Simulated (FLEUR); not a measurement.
# Does KCrF3 carry moments in FLEUR?

Wanted: the moments of KCrF3 and the energy gained by spin polarisation.

Method: PBE with U = 4.4 eV, J = 0.9 eV on Cr d; all-electron FLAPW, Dirac cores, scalar-relativistic bands, in FLEUR MaX-R8.1.

## 1. Set-up

It takes space group P4/mmm (No. 123, tetragonal). Conventional cell: a = 4.094 Å, b = 4.094 Å, c = 4.601 Å, α = 90.00°, β = 90.00°, γ = 90.00°. K has 12 F at 2.89 to 3.08 Å nearest. Nearest to Cr lie 6 F at 2.05 to 2.30 Å. Nearest to F lie 2 Cr at 2.30 Å and 4 K at 2.89 Å. F has 2 Cr at 2.05 Å and 4 K at 3.08 Å nearest. Farther neighbours and most contacts between anions are not listed.

As a file:

```xyz
5
Lattice="4.0936 0.0000 0.0000 0.0000 4.0936 0.0000 0.0000 0.0000 4.6006" Properties=species:S:1:pos:R:3 pbc="T T T"
K     2.0468    2.0468    2.3003
Cr    0.0000    0.0000    0.0000
F     0.0000    0.0000    2.3003
F     0.0000    2.0468    0.0000
F     2.0468    0.0000    0.0000
```

The cell comes from a database of computed structures and need not be the stable phase.

## 2. Order 1, typed as ferro +

The parallel start comes first: it shows whether parallel moments hold. A Hubbard U acts on the open shell, since semilocal functionals spread its electrons too much.

inpgen writes inp.xml from crystal.txt; cutoffs, mixing, functional, smearing and local orbitals are then set in the file. The k list default-1 (kpts.xml, not shown) is a Γ-centred 6×6×6 mesh; where the ranks do not divide the number of points, some are split in two of half the weight.

The input, inp.xml:

```
<?xml version="1.0" encoding="UTF-8" standalone="no"?>
<fleurInput fleurInputVersion="0.39">
   <comment>
      KCrF3
   </comment>
   <calculationSetup>
      <cutoffs Kmax="4.4" Gmax="13.2" GmaxXC="13.2" numbands="0"/>
      <scfLoop itmax="130" minDistance="0.0001" maxIterBroyd="15" imix="Anderson" alpha="0.05" precondParam="0.0" spinf="2.0" sdNocoIR="T"/>
      <coreElectrons ctail="T" frcor="F" kcrel="0" coretail_lmax="0"/>
      <xcFunctional name="pbe" relativisticCorrections="F"/>
      <magnetism jspins="2"/>
      <soc l_soc="F" theta="0.0" phi="0.0" spav="F"/>
      <expertModes spex="0" secvar="F"/>
      <geometryOptimization l_f="F" forcealpha="1.0" forcemix="BFGS" epsdisp="0.00001" epsforce="0.00001"/>
      <ldaU l_linMix="F" mixParam="0.05" spinf="1.0"/>
   </calculationSetup>
   <cell>
      <bzIntegration valenceElectrons="44.0" mode="hist" fermiSmearingEnergy="0.00183747">
         <kPointListSelection listName="default-1"/>
         <xi:include xmlns:xi="http://www.w3.org/2001/XInclude" href="kpts.xml"> </xi:include>
      </bzIntegration>
      <xi:include xmlns:xi="http://www.w3.org/2001/XInclude" href="sym.xml"> </xi:include>
      <bulkLattice scale="1.0">
         <bravaisMatrix>
            <row-1>    7.7358017609238052     0.0000000000000000     0.0000000000000000</row-1>
            <row-2>    0.0000000000000000     7.7358017609238052     0.0000000000000000</row-2>
            <row-3>    0.0000000000000000     0.0000000000000000     8.6939439287013691</row-3>
         </bravaisMatrix>
      </bulkLattice>
   </cell>
   <atomSpecies>
      <species name="Potassium (K)" element="K" atomicNumber="19">
         <mtSphere radius="2.8" gridPoints="925" logIncrement="0.013"/>
         <atomicCutoffs lmax="10" lnonsphr="8"/>
         <electronConfig flipSpins="F">
            <coreConfig>(1s1/2) (2s1/2) (2p1/2) (2p3/2)</coreConfig>
            <valenceConfig>(3s1/2) (3p1/2) (3p3/2) (4s1/2)</valenceConfig>
            <stateOccupation state="(4s1/2)" spinUp="0.500000" spinDown="0.500000"/>
         </electronConfig>
         <energyParameters s="4" p="4" d="3" f="4"/>
         <lo type="SCLO" l="0" n="3" eDeriv="0"/>
         <lo type="SCLO" l="1" n="3" eDeriv="0"/>
      </species>
      <species name="Chromium (3.000" element="Cr" atomicNumber="24">
         <mtSphere radius="2.41" gridPoints="797" logIncrement="0.015"/>
         <atomicCutoffs lmax="10" lnonsphr="8"/>
         <electronConfig flipSpins="F">
            <coreConfig>(1s1/2) (2s1/2) (2p1/2) (2p3/2)</coreConfig>
            <valenceConfig>(3s1/2) (3p1/2) (3p3/2) (4s1/2) (3d3/2) (3d5/2)</valenceConfig>
            <stateOccupation state="(4s1/2)" spinUp="0.5" spinDown="0.5"/>
            <stateOccupation state="(3d3/2)" spinUp="1.0" spinDown="1.0"/>
            <stateOccupation state="(3d5/2)" spinUp="3.0" spinDown="0.0"/>
         </electronConfig>
         <energyParameters s="4" p="4" d="3" f="4"/>
         <ldaU l="2" U="4.4" J="0.9" l_amf="F"/>
         <lo type="SCLO" l="0" n="3" eDeriv="0"/>
         <lo type="SCLO" l="1" n="3" eDeriv="0"/>
      </species>
      <species name="Fluorine (F)" element="F" atomicNumber="9">
         <mtSphere radius="1.36" gridPoints="451" logIncrement="0.024"/>
         <atomicCutoffs lmax="6" lnonsphr="4"/>
         <electronConfig flipSpins="F">
            <coreConfig>(1s1/2)</coreConfig>
            <valenceConfig>(2s1/2) (2p1/2) (2p3/2)</valenceConfig>
            <stateOccupation state="(2p1/2)" spinUp="0.833333" spinDown="0.833333"/>
            <stateOccupation state="(2p3/2)" spinUp="1.666667" spinDown="1.666667"/>
         </electronConfig>
         <energyParameters s="2" p="2" d="3" f="4"/>
      </species>
   </atomSpecies>
   <atomGroups>
      <atomGroup species="Potassium (K)">
         <relPos label="                   1">1.000/2.000 1.000/2.000 1.000/2.000</relPos>
         <force calculate="T" relaxXYZ="TTT"/>
      </atomGroup>
      <atomGroup species="Chromium (3.000">
         <relPos label="                   2">.0000000000 .0000000000 .0000000000</relPos>
         <force calculate="T" relaxXYZ="TTT"/>
      </atomGroup>
      <atomGroup species="Fluorine (F)">
         <relPos label="                   3">.0000000000 .0000000000 1.000/2.000</relPos>
         <force calculate="T" relaxXYZ="TTT"/>
      </atomGroup>
      <atomGroup species="Fluorine (F)">
         <relPos label="                   4">.0000000000 1.000/2.000 .0000000000</relPos>
         <relPos label="                   5">1.000/2.000 .0000000000 .0000000000</relPos>
         <force calculate="T" relaxXYZ="TTT"/>
      </atomGroup>
   </atomGroups>
   <output dos="F" band="F" slice="F">
      <bandDOS minEnergy="-.5*Htr" maxEnergy="0.5*Htr" sigma="0.015" storeEVData="T"/>
      <plotting iplot="0" polar="F">
         <plot TwoD="T" vec1="  1.0  0.0  0.0" vec2="  0.0  1.0  0.0" vec3="  0.0  0.0  1.0" zero="  0.0  0.0  0.0" file="plot"/>
      </plotting>
      <moessbauerParams electricFieldGradient="F" isomerShift="F" coreHyperfine="F" valenceHyperfine="F"/>
   </output>
</fleurInput>
```

The input, crystal.txt:

```
KCrF3
&input film=F cartesian=F /
4.09361000000  0.00000000000  0.00000000000
0.00000000000  4.09361000000  0.00000000000
0.00000000000  0.00000000000  4.60063700000
1.8897261246
1.0 1.0 1.0

5
19 0.50000000000  0.50000000000  0.50000000000
24 0.00000000000  0.00000000000  0.00000000000 : 3.000
9 0.00000000000  0.00000000000  0.50000000000
9 0.00000000000  0.50000000000  0.00000000000
9 0.50000000000  0.00000000000  0.00000000000

&kpt div1=6 div2=6 div3=6 gamma=T /
```

Started as:

```console
OMP_NUM_THREADS=1 inpgen -f crystal.txt > inpgen.log  # inp.xml is then edited as shown
OMP_NUM_THREADS=1 mpirun -n 4 fleur_MPI > fleur.log
```

The log of the run:

```text
Welcome to FLEUR        (www.flapw.de)
      MaX-Release 8.1          (www.max-centre.eu)

 ========== k-point set info ==========
 Selected k-point list: default-1
 k-point list type: mesh
 6 x 6 x 6
 Number of k points: 40

 ------------Calculation Setup---------------------------
 Number of MPI-tasks      :            4
 Number of PE/node        :            4
 Number of OMP-threads    :            1
 k-points in parallel     :            4
 pe's per k-point         :            1
 No of k-point loops      :           10
 Eigenvalue solver        :       lapack
 Number of basis functions:          796
 Approximate size of matrices (H+S) per k-point:         0.009 GB
 --------------------------------------------------------
 no density matrix found ... skipping LDA+U
 Reset of history
 Iteration:     1   Distance:      17.95595004 me/bohr^3
 Iteration:     2   Distance:      15.97613559 me/bohr^3
 Iteration:     3   Distance:      13.68938024 me/bohr^3
 Iteration:     4   Distance:      12.86558109 me/bohr^3
 Iteration:     5   Distance:       6.89331975 me/bohr^3
 Iteration:     6   Distance:       4.56013415 me/bohr^3
 Iteration:     7   Distance:       4.36295119 me/bohr^3
 Iteration:     8   Distance:       1.17216672 me/bohr^3
 Iteration:     9   Distance:       1.28578500 me/bohr^3
 Iteration:    10   Distance:       0.57018161 me/bohr^3
 Iteration:    11   Distance:       0.32409618 me/bohr^3
 Iteration:    12   Distance:       0.18369364 me/bohr^3
 Iteration:    13   Distance:       0.15577230 me/bohr^3
 Iteration:    14   Distance:       0.06842911 me/bohr^3
 Iteration:    15   Distance:       0.01655907 me/bohr^3
 Iteration:    16   Distance:       0.01194356 me/bohr^3
 Iteration:    17   Distance:       0.01123069 me/bohr^3
 Iteration:    18   Distance:       0.00752165 me/bohr^3
 Iteration:    19   Distance:       0.00266504 me/bohr^3
 Iteration:    20   Distance:       0.00120291 me/bohr^3
 Iteration:    21   Distance:       0.00099833 me/bohr^3
 Iteration:    22   Distance:       0.00023582 me/bohr^3
 Iteration:    23   Distance:       0.00013151 me/bohr^3
 Iteration:    24   Distance:       0.00003661 me/bohr^3

 ********************************************************************
 Run finished successfully
 Stop message:
   all done
 ********************************************************************

--- out.xml (last complete iteration) ---
<iteration numberForCurrentRun="   24" overallNumber="   24">
         [... left out ...]
         <bandgap value="0.9010402572" units="eV"/>
         <sumValenceSingleParticleEnergies value="-18.4363288938" units="Htr"/>
         <FermiEnergy value="0.2606677949" units="Htr"/>
         <valenceDensity>
            <mtCharges spin="1">
               <mtCharge atomType="1" total="3.9578380" s="1.0026792" p="2.9250786" d="0.0235584" f="0.0046843"/>
               <mtCharge atomType="2" total="8.1506885" s="1.0972369" p="3.1116882" d="3.8871390" f="0.0365308"/>
               <mtCharge atomType="3" total="2.7665255" s="0.7930112" p="1.9725160" d="0.0008879" f="0.0000924"/>
               <mtCharge atomType="4" total="2.7684943" s="0.7876382" p="1.9790117" d="0.0015545" f="0.0002419"/>
            </mtCharges>
            <mtCharges spin="2">
               <mtCharge atomType="1" total="3.9565626" s="1.0028219" p="2.9246385" d="0.0229436" f="0.0044668"/>
               <mtCharge atomType="2" total="4.4316657" s="1.0752375" p="3.0954252" d="0.2058159" f="0.0360927"/>
               <mtCharge atomType="3" total="2.7296170" s="0.7871542" p="1.9423227" d="0.0001150" f="0.0000178"/>
               <mtCharge atomType="4" total="2.7518769" s="0.7868191" p="1.9647074" d="0.0002592" f="0.0000768"/>
            </mtCharges>
            <spinDependentCharge spin="1" total="24.0000000" interstitial="3.5879594" mtSpheres="20.4120406"/>
            <spinDependentCharge spin="2" total="20.0000000" interstitial="3.3784008" mtSpheres="16.6215992"/>
            <totalCharge value="44.0000000000"/>
         </valenceDensity>
         [... left out ...]
         <allElectronCharges>
            <spinDependentCharge spin="1" total="37.0000000" interstitial="3.5879591" mtSpheres="33.4120409"/>
            <spinDependentCharge spin="2" total="33.0000000" interstitial="3.3784006" mtSpheres="29.6215994"/>
            <totalCharge value="69.9999999954"/>
         </allElectronCharges>
         <magneticMomentsInMTSpheres units="muBohr">
            <globalMagMoment atomType="1" vec="0.00000   0.00000   0.00128"/>
            <localMagMoment atomType="1" vec="0.00000   0.00000   0.00128"/>
            <globalMagMoment atomType="2" vec="0.00000   0.00000   3.71902"/>
            <localMagMoment atomType="2" vec="0.00000   0.00000   3.71902"/>
            <globalMagMoment atomType="3" vec="0.00000   0.00000   0.03691"/>
            <localMagMoment atomType="3" vec="0.00000   0.00000   0.03691"/>
            <globalMagMoment atomType="4" vec="0.00000   0.00000   0.01662"/>
            <localMagMoment atomType="4" vec="0.00000   0.00000   0.01662"/>
         </magneticMomentsInMTSpheres>
         <moessbauerParams unitsHFF="kG" unitsIS="e/bohr^3" unitsEFG="Htr/bohr^2">
         </moessbauerParams>
         <totalEnergy value="    -1952.7945414347" units="Htr">
            <sumOfEigenvalues value="    -1105.1892214837">
               <coreElectrons value="-1086.7528925899"/>
               <valenceElectrons value="-18.4363288938"/>
            </sumOfEigenvalues>
            <densityCoulombPotentialIntegral value="-2926.4252710483"/>
            <densityEffectivePotentialIntegral value="-3073.3432906161"/>
            <chargeDenXCDenIntegral value="-113.6019131841"/>
            <FockExchangeEnergyValence value="0.0000000000"/>
            <FockExchangeEnergyCore value="0.0000000000"/>
            <atomTypeDependentContributions atomType="1">
               <electronNucleiInteractionDifferentMTs value="714.4564799790"/>
               <MadelungTerm value="-6.2870309843"/>
            </atomTypeDependentContributions>
            <atomTypeDependentContributions atomType="2">
               <electronNucleiInteractionDifferentMTs value="1249.4304390915"/>
               <MadelungTerm value="-9.4264450242"/>
            </atomTypeDependentContributions>
            <atomTypeDependentContributions atomType="3">
               <electronNucleiInteractionDifferentMTs value="115.9257558023"/>
               <MadelungTerm value="-5.7956433497"/>
            </atomTypeDependentContributions>
            <atomTypeDependentContributions atomType="4">
               <electronNucleiInteractionDifferentMTs value="232.1085788925"/>
               <MadelungTerm value="-10.9348698630"/>
            </atomTypeDependentContributions>
            <dftUCorrection value="-0.2311811279"/>
            <tkbTimesEntropy value="0.0000000000"/>
            <freeEnergy value="-1952.7945414347"/>
            <extrapolationTo0K value="-1952.7945414347"/>
         </totalEnergy>
         <ldaUDensityMatrix>
            <densityMatrixFor spin="1" atomType="2" uIndex="1" l="2" U="4.40000000" J="0.90000000">
               (+0.53804,+0.00000) (+0.00000,+0.00000) (+0.00000,+0.00000) (+0.00000,+0.00000) (-0.40687,+0.00000)
               (+0.00000,+0.00000) (+0.92968,+0.00000) (+0.00000,+0.00000) (+0.00000,+0.00000) (+0.00000,+0.00000)
               (+0.00000,+0.00000) (+0.00000,+0.00000) (+0.95170,+0.00000) (+0.00000,+0.00000) (+0.00000,+0.00000)
               (+0.00000,+0.00000) (+0.00000,+0.00000) (+0.00000,+0.00000) (+0.92968,+0.00000) (+0.00000,+0.00000)
               (-0.40687,+0.00000) (+0.00000,+0.00000) (+0.00000,+0.00000) (+0.00000,+0.00000) (+0.53804,+0.00000)
            </densityMatrixFor>
            <densityMatrixFor spin="2" atomType="2" uIndex="1" l="2" U="4.40000000" J="0.90000000">
               (+0.06363,+0.00000) (+0.00000,+0.00000) (+0.00000,+0.00000) (+0.00000,+0.00000) (+0.04146,+0.00000)
               (+0.00000,+0.00000) (+0.01433,+0.00000) (+0.00000,+0.00000) (+0.00000,+0.00000) (+0.00000,+0.00000)
               (+0.00000,+0.00000) (+0.00000,+0.00000) (+0.04990,+0.00000) (+0.00000,+0.00000) (+0.00000,+0.00000)
               (+0.00000,+0.00000) (+0.00000,+0.00000) (+0.00000,+0.00000) (+0.01433,+0.00000) (+0.00000,+0.00000)
               (+0.04146,+0.00000) (+0.00000,+0.00000) (+0.00000,+0.00000) (+0.00000,+0.00000) (+0.06363,+0.00000)
            </densityMatrixFor>
         </ldaUDensityMatrix>
         <ldaUDensityMatrixConvergence>
            <distance spin="1" distance="0.000000"/>
            <distance spin="2" distance="0.000001"/>
         </ldaUDensityMatrixConvergence>
         <densityConvergence units="me/bohr^3">
            <chargeDensity spin="1" distance="0.0000224924"/>
            <chargeDensity spin="2" distance="0.0000188838"/>
            <overallChargeDensity distance="0.0000366115"/>
            <spinDensity distance="0.0000196114"/>
         </densityConvergence>
      </iteration>
```

Run time: 2.7 min. Hardware: 4 MPI ranks of Arm Neoverse V2, shared host; peak memory 0.39 GiB.

Spin moment in the muffin-tin sphere by atom:

```
atom  spin moment in the muffin-tin sphere (μB)
  K1                                       0.00
 Cr2                                       3.72
  F3                                       0.04
  F4                                       0.02
  F5                                       0.02
```

Read from the output:

```
free energy                                                       : -53138.2465 eV
program's band gap on this mesh (in a metal only a level spacing) : 0.9010 eV
magnetization                                                     : 4 μB
final state                                                       : ferromagnetic
```

After 24 cycles the largest moment stands at 3.72 μB.

(Continued in part 2 of 3.)

[Logs and program files are shortened in this print: banners, set-up blocks, solver, clock and traceback lines can be left out without a mark of their own.]

[Logs are printed without paths, hosts, clocks, repeated set-up lines and the standing remarks that a program may print on its own settings, such as how far it seeks lower states.]

[Hosts, paths, dates, database ids (printed as entryN), source tags and the programs' standing remarks are cut or masked in the printed files.]

[Where a cell is said to come from a database of computed structures, the database is the Materials Project.]
